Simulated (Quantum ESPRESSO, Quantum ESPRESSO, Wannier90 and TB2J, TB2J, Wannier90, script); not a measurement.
# TB2J couplings of MnPt against self-consistent energies

How well do couplings taken about one state of MnPt predict the energy of another order?

Method: PBE, plane waves, collinear spins, in Quantum ESPRESSO, Wannier90 and TB2J.

### 1. Set-up

The structure is tetragonal, space group P4/mmm (No. 123). Conventional cell: a = 2.830 Å, b = 2.830 Å, c = 3.660 Å, α = 90.00°, β = 90.00°, γ = 90.00°. Nearest to Mn lie 8 Pt at 2.71 Å and 4 Mn at 2.83 Å. Pt has 8 Mn at 2.71 Å and 4 Pt at 2.83 Å nearest. Farther neighbours are not listed.

The cell is taken from the Crystallography Open Database. 

### 2. Collinear state

Isotropic couplings come from the two spin channels of a collinear state, so this run has no spin–orbit coupling. It also sets the energy scale for the windows.

Starting order: parallel moments.

Contents of scf.in:

```
&control
  calculation = 'scf', prefix = 'w', outdir = './tmp', pseudo_dir = './pseudo'
/
&system
  ibrav = 0, nat = 2, ntyp = 2
  ecutwfc = 82
  occupations = 'smearing', smearing = 'fd', degauss = 0.003675
  nbnd = 29
  nspin = 2
  starting_magnetization(1) = 0.350
/
&electrons
  conv_thr = 1e-09, mixing_beta = 0.2, mixing_mode = 'plain', electron_maxstep = 100
/
CELL_PARAMETERS angstrom
 2.83000000 0.00000000 0.00000000
 0.00000000 2.83000000 0.00000000
 0.00000000 0.00000000 3.66000000
ATOMIC_SPECIES
 Mn 1.0 Mn.upf
 Pt 1.0 Pt.upf
ATOMIC_POSITIONS crystal
 Mn 0.00000000 0.00000000 0.00000000
 Pt 0.50000000 0.50000000 0.50000000
K_POINTS automatic
 9 9 8 0 0 0
```

Run with:

```sh
> OMP_NUM_THREADS=1 mpirun -n 4 pw.x -nk 4 -in scf.in > scf.out
```

Numbers of over 12 decimals in the logs are rounded to 6 here.

The program printed:

```text
[excerpt: banner, timings and solver notes left out]
Program PWSCF v.7.5 starts
     bravais-lattice index     =            0
     lattice parameter (alat)  =       5.3479  a.u.
     unit-cell volume          =     197.8111 (a.u.)^3
     number of atoms/cell      =            2
     number of atomic types    =            2
     number of electrons       =        33.00
     number of Kohn-Sham states=           29
     kinetic-energy cutoff     =      82.0000  Ry
     charge density cutoff     =     328.0000  Ry
     scf convergence threshold =      1.0E-09
     mixing beta               =       0.2000
     number of iterations used =            8  plain     mixing
     Exchange-correlation= PBE
                           (   1   4   3   4   0   0   0)
     celldm(1)=   5.347925  celldm(2)=   0.000000  celldm(3)=   0.000000
     celldm(4)=   0.000000  celldm(5)=   0.000000  celldm(6)=   0.000000
     crystal axes: (cart. coord. in units of alat)
               a(1) = (   1.000000   0.000000   0.000000 )
               a(2) = (   0.000000   1.000000   0.000000 )
               a(3) = (   0.000000   0.000000   1.293286 )
     reciprocal axes: (cart. coord. in units 2 pi/alat)
               b(1) = (  1.000000  0.000000  0.000000 )
               b(2) = (  0.000000  1.000000  0.000000 )
               b(3) = (  0.000000  0.000000  0.773224 )
     PseudoPot. # 1 for Mn read from file:
     ./pseudo/Mn.upf
     Pseudo is Norm-conserving + core correction, Zval = 15.0
     Generated using ONCVPSP code by D. R. Hamann
     PseudoPot. # 2 for Pt read from file:
     ./pseudo/Pt.upf
     Pseudo is Norm-conserving + core correction, Zval = 18.0
     Generated using ONCVPSP code by D. R. Hamann
     atomic species   valence    mass     pseudopotential
     Mn               15.00     1.00000     Mn( 1.00)
     Pt               18.00     1.00000     Pt( 1.00)
     Starting magnetic structure
     atomic species   magnetization
     Mn              0.350
     Pt              0.000
     16 Sym. Ops., with inversion, found
   Cartesian axes
     site n.     atom                  positions (alat units)
         1        Mn     tau(   1) = (   0.0000000   0.0000000   0.0000000  )
         2        Pt     tau(   2) = (   0.5000000   0.5000000   0.6466431  )
     number of k points=    75  Fermi-Dirac smearing, width (Ry)=  0.0037
[... cut ...]
     total energy              =    -479.07281977 Ry
     estimated scf accuracy    <       0.00000003 Ry
     total magnetization       =     4.22 Bohr mag/cell
     absolute magnetization    =     4.32 Bohr mag/cell
     iteration # 12     ecut=    82.00 Ry     beta= 0.20
     total energy              =    -479.07281979 Ry
     estimated scf accuracy    <       0.00000001 Ry
     total magnetization       =     4.22 Bohr mag/cell
     absolute magnetization    =     4.32 Bohr mag/cell
     iteration # 13     ecut=    82.00 Ry     beta= 0.20
     total energy              =    -479.07281980 Ry
     estimated scf accuracy    <          1.7E-09 Ry
     total magnetization       =     4.22 Bohr mag/cell
     absolute magnetization    =     4.32 Bohr mag/cell
     iteration # 14     ecut=    82.00 Ry     beta= 0.20
     Magnetic moment per site  (integrated on atomic sphere of radius R)
     atom   1 (R=0.395)  charge= 13.6086  magn=  3.7956
     atom   2 (R=0.395)  charge= 15.8959  magn=  0.3518
     End of self-consistent calculation
     Number of k-points >= 100: set verbosity='high' to print the bands.
     the Fermi energy is    19.4977 ev
!    total energy              =    -479.07281980 Ry
     estimated scf accuracy    <          1.9E-10 Ry
     smearing contrib. (-TS)   =      -0.00074620 Ry
     internal energy E=F+TS    =    -479.07207359 Ry
     The total energy is F=E-TS. E is the sum of the following terms:
     one-electron contribution =    -146.11453562 Ry
     hartree contribution      =      92.86671122 Ry
     xc contribution           =     -84.30943634 Ry
     ewald contribution        =    -341.51481285 Ry
     total magnetization       =     4.22 Bohr mag/cell
     absolute magnetization    =     4.32 Bohr mag/cell
     convergence has been achieved in  14 iterations
     XML data file, charge density, pseudopotentials, collected wavefunctions
     Called by init_run:
     Called by electrons:
     Called by c_bands:
     Called by *egterg:
     Called by h_psi:
                                        0.00s GPU  (    1613 calls)
     General routines
     Parallel routines
=------------------------------------------------------------------------------=
   JOB DONE.
=------------------------------------------------------------------------------=
=------------------------------------------------------------------------------=
   JOB DONE.
=------------------------------------------------------------------------------=
```

Wall time 43 s (4 MPI ranks of Arm Neoverse V1, shared host).

Numbers from this step:

* Fermi energy: 19.50 eV
* magnetization: 4.22 μB
* absolute magnetization: 4.32 μB

Spin moment in the sphere by atom:

| atom | spin moment in the sphere (μB) |
| --- | --- |
| Mn1 | 3.80 |
| Pt2 | 0.35 |

The run ends ferromagnetic, in the typed pattern.

### 3. Non-self-consistent run

This interface needs every point of a uniform mesh, without symmetry, and many empty states for the outer window.

Contents of nscf.in:

```
&control
  calculation = 'nscf', prefix = 'w', outdir = './tmp', pseudo_dir = './pseudo', verbosity = 'low'
/
&system
  ibrav = 0, nat = 2, ntyp = 2
  ecutwfc = 82
  occupations = 'smearing', smearing = 'fd', degauss = 0.003675
  nbnd = 46
  nspin = 2
  starting_magnetization(1) = 0.350
  nosym = .true., noinv = .true.
/
&electrons
  conv_thr = 1e-09, mixing_beta = 0.2, mixing_mode = 'plain', electron_maxstep = 100, diago_full_acc = .true.
/
CELL_PARAMETERS angstrom
 2.83000000 0.00000000 0.00000000
 0.00000000 2.83000000 0.00000000
 0.00000000 0.00000000 3.66000000
ATOMIC_SPECIES
 Mn 1.0 Mn.upf
 Pt 1.0 Pt.upf
ATOMIC_POSITIONS crystal
 Mn 0.00000000 0.00000000 0.00000000
 Pt 0.50000000 0.50000000 0.50000000
K_POINTS crystal
100
 0.0000000000 0.0000000000 0.0000000000 0.01000000
 0.0000000000 0.0000000000 0.2500000000 0.01000000
 0.0000000000 0.0000000000 0.5000000000 0.01000000
 ... (the rest of the uniform mesh)
```

Run with:

```sh
> OMP_NUM_THREADS=1 mpirun -n 4 pw.x -nk 4 -in nscf.in > nscf.out
```

The program printed:

```text
[excerpt: banner, timings and solver notes left out]
[banner, memory and clock lines left out]
     bravais-lattice index     =            0
     lattice parameter (alat)  =       5.3479  a.u.
     unit-cell volume          =     197.8111 (a.u.)^3
     number of atoms/cell      =            2
     number of atomic types    =            2
     number of electrons       =        33.00
     number of Kohn-Sham states=           46
     kinetic-energy cutoff     =      82.0000  Ry
     charge density cutoff     =     328.0000  Ry
[...]
new r_m :   0.3953 (alat units)  2.1138 (a.u.) for type    2
     The potential is recalculated from file :
     ./tmp/w.save/charge-density
     Starting wfcs are   20 randomized atomic wfcs +   26 random wfcs
     Band Structure Calculation
     End of band structure calculation
     Number of k-points >= 100: set verbosity='high' to print the bands.
     the Fermi energy is    19.4691 ev
     (compare with:    19.4977 eV, computed in scf)
     XML data file, pseudopotentials, collected wavefunctions
                                        0.00s GPU  (    1736 calls)
                                        0.00s GPU  (    1736 calls)
```

Wall time 60 s (4 MPI ranks).

### 4. The interface to Wannier90, spin up

Overlaps and projections are written for Wannier90; the same call with spin_component = 'down' serves the other channel.

Contents of pw2wan.in:

```
&inputpp
  outdir = './tmp', prefix = 'w', seedname = 'w_up'
  write_mmn = .true., write_amn = .true., spin_component = 'up'
/
```

Run with:

```sh
> OMP_NUM_THREADS=1 mpirun -n 4 pw2wannier90.x -in pw2wan.in > pw2wannier90_up.out
```

The program printed:

```text
[excerpt: banner, timings and solver notes left out]
[banner, memory and clock lines left out]
     Reading nscf_save data
     ./tmp/w.save/
     IMPORTANT: XC functional enforced from input :
     Exchange-correlation= PBE
                           (   1   4   3   4   0   0   0)
     Any further DFT definition will be discarded
     Please, verify this is what you really want
     Reading collected, re-writing distributed wavefunctions
      Spin CASE ( up )
  Wannier mode is: standalone
  -----------------
  *** Reading nnkp
  -----------------
[...]
[... cut ...]
    0.500000    0.500000    0.646643  2  4  1    1.000000
    0.500000    0.500000    0.646643  2  5  1    1.000000
  Reading data about k-point neighbours
  All neighbours are found
  Opening pp-files
  *** Compute  A projections
  Number of local k points =      200
  AMN calculated
  ---------------
  *** Compute  M
  ---------------
  Number of local k points =      200
  MMN calculated
  *** Orbital terms are not computed
  *** SHC terms are not computed
  ----------------
  *** Write bands
  ----------------
  *** Plot info is not printed
  *** Parity info is not printed
  ------------
  *** Stop pp
  ------------
     Internal routines:
     Internal routines:
```

It took 15 s on 4 MPI ranks; 61 s of CPU time.

### 5. Wannier90, spin up

The subspace is chosen for smoothness across the zone with the frozen states kept; with no localisation steps the functions are the projections of the trial orbitals on that subspace.

Contents of w_up.win:

```
num_wann = 18
num_bands = 38
exclude_bands = 1-8
dis_win_max = 63.66
dis_froz_max = 22.5
dis_num_iter = 100
dis_conv_tol = 1e-7
dis_mix_ratio = 0.8
num_iter = 0
conv_tol = 1e-6
conv_window = 4
num_print_cycles = 50
guiding_centres = true
write_hr = true
write_xyz = true
begin projections
f=0.000000,0.000000,0.000000:s;p;d
f=0.500000,0.500000,0.500000:s;p;d
end projections
begin unit_cell_cart
ang
 2.83000000 0.00000000 0.00000000
 0.00000000 2.83000000 0.00000000
 0.00000000 0.00000000 3.66000000
end unit_cell_cart
begin atoms_frac
Mn 0.00000000 0.00000000 0.00000000
Pt 0.50000000 0.50000000 0.50000000
end atoms_frac
mp_grid = 5 5 4
begin kpoints
 0.0000000000 0.0000000000 0.0000000000
 0.0000000000 0.0000000000 0.2500000000
 0.0000000000 0.0000000000 0.5000000000
 ... (the rest of the uniform mesh)
end kpoints
```

Run with:

```sh
> OMP_NUM_THREADS=1 mpirun -n 4 wannier90.x w_up > wannier90_up.out
```

The program printed:

```text
[excerpt: banners, tables of k-points and intermediate centres left out]
                                    SYSTEM
                                    ------
                              Lattice Vectors (Ang)
                    a_1     2.830000   0.000000   0.000000
                    a_2     0.000000   2.830000   0.000000
                    a_3     0.000000   0.000000   3.660000
                   Unit Cell Volume:      29.31257  (Ang^3)
                        Reciprocal-Space Vectors (Ang^-1)
                    b_1     2.220207   0.000000   0.000000
[...]
 All done: wannier90 exiting
```

Hardware: 4 MPI ranks.

Numbers from this step:

* gauge-invariant spread: 12.23 Å²
* diagonal spread: 0 Å²
* off-diagonal spread: 9.214 Å²
* total spread: 21.44 Å²

Interpolated by postw90 (geninterp) along a path through the zone, the model misses the run's bands near the Fermi energy by 24 meV r.m.s. (144 meV at most).

### 6. Wannier90, spin down

w_dn.win is the same file as w_up.win; the overlaps are those of the other spin channel.

Run with:

```sh
> OMP_NUM_THREADS=1 mpirun -n 4 wannier90.x w_dn > wannier90_dn.out
```

The program printed:

```text
[excerpt: banners, tables of k-points and intermediate centres left out]
                                    SYSTEM
                                    ------
                              Lattice Vectors (Ang)
                    a_1     2.830000   0.000000   0.000000
                    a_2     0.000000   2.830000   0.000000
                    a_3     0.000000   0.000000   3.660000
                   Unit Cell Volume:      29.31257  (Ang^3)
                        Reciprocal-Space Vectors (Ang^-1)
                    b_1     2.220207   0.000000   0.000000
[...]
 All done: wannier90 exiting
```

Hardware: 4 MPI ranks.

Numbers from this step:

- gauge-invariant spread: 12.64 Å²
- diagonal spread: 0 Å²
- off-diagonal spread: 9.545 Å²
- total spread: 22.18 Å²

Interpolated by postw90 (geninterp) along a path through the zone, the model misses the run's bands near the Fermi energy by 19 meV r.m.s. (80 meV at most).

### 7. Couplings by TB2J, mesh 9×9×7

TB2J builds Green's functions from the two spin models and rotates the on-site exchange splitting of each magnetic atom.

Run with:

```sh
> OMP_NUM_THREADS=1 wann2J.py --posfile POSCAR --efermi 19.4977 --kmesh 9 9 7 --elements Mn --prefix_up w_up --prefix_down w_dn --emin -10.5 --nz 60 --rcut 8 --np 1 --output_path TB2J_results > tb2j.out
```

The program printed:

```text
TB2J version 0.9.22
Copyright (C) 2018-2026  TB2J group.
This software is distributed with the 2-Clause BSD License, without any warranty. For more details, see the LICENSE file delivered with this software.
Reading atomic structure from file ./POSCAR.
Reading Wannier90 hamiltonian: spin up.
Reading Wannier90 hamiltonian: spin down.
Starting to calculate exchange.
Using CPU for calculation.
starting to prepare eigenvalues and eigenvectors for 567 k-points...
Finished preparing eigenvalues and eigenvectors.
starting to prepare eigenvalues and eigenvectors for 567 k-points...
Finished preparing eigenvalues and eigenvectors.
A gap is found at -9.891056, set emin to it.
Green's function Calculation started.
All calculation finished. The results are in TB2J_results directory.
```

The first shells (meV; mean, least and largest); the sums below use all pairs:

| pair | distance (Å) | pairs | mean | least | largest |
| --- | --- | --- | --- | --- | --- |
| Mn-Mn | 2.830 | 4 | -40.9 | -40.9 | -40.9 |
| Mn-Mn | 3.660 | 2 | 23.7 | 23.7 | 23.7 |
| Mn-Mn | 4.002 | 4 | -6.43 | -6.43 | -6.42 |
| Mn-Mn | 4.626 | 8 | -4.63 | -4.64 | -4.62 |
| Mn-Mn | 5.423 | 8 | -3.18 | -3.18 | -3.17 |
| Mn-Mn | 5.660 | 4 | 0.316 | 0.316 | 0.316 |
| Mn-Mn | 6.328 | 8 | 0.240 | 0.237 | 0.243 |
| Mn-Mn | 6.740 | 8 | -0.826 | -0.830 | -0.822 |

A run on the coarser mesh 5×5×5 gave -44.6 meV for the first shell, close to this value; farther shells can move more.

[end of part 1 of 2]

[Logs and program files are shortened in this print: banners, set-up blocks, solver, clock and traceback lines can be left out without a mark of their own.]

[Logs are printed without paths, hosts, clocks, repeated set-up lines and the standing remarks that a program may print on its own settings, such as how far it seeks lower states.]

[Hosts, paths, dates, database ids (printed as entryN), source tags and the programs' standing remarks are cut or masked in the printed files.]

[Where a cell is said to come from a database of computed structures, the database is the Materials Project.]

[Lattice constants of own cells that a recipe calls measured were typed without a cited source.]
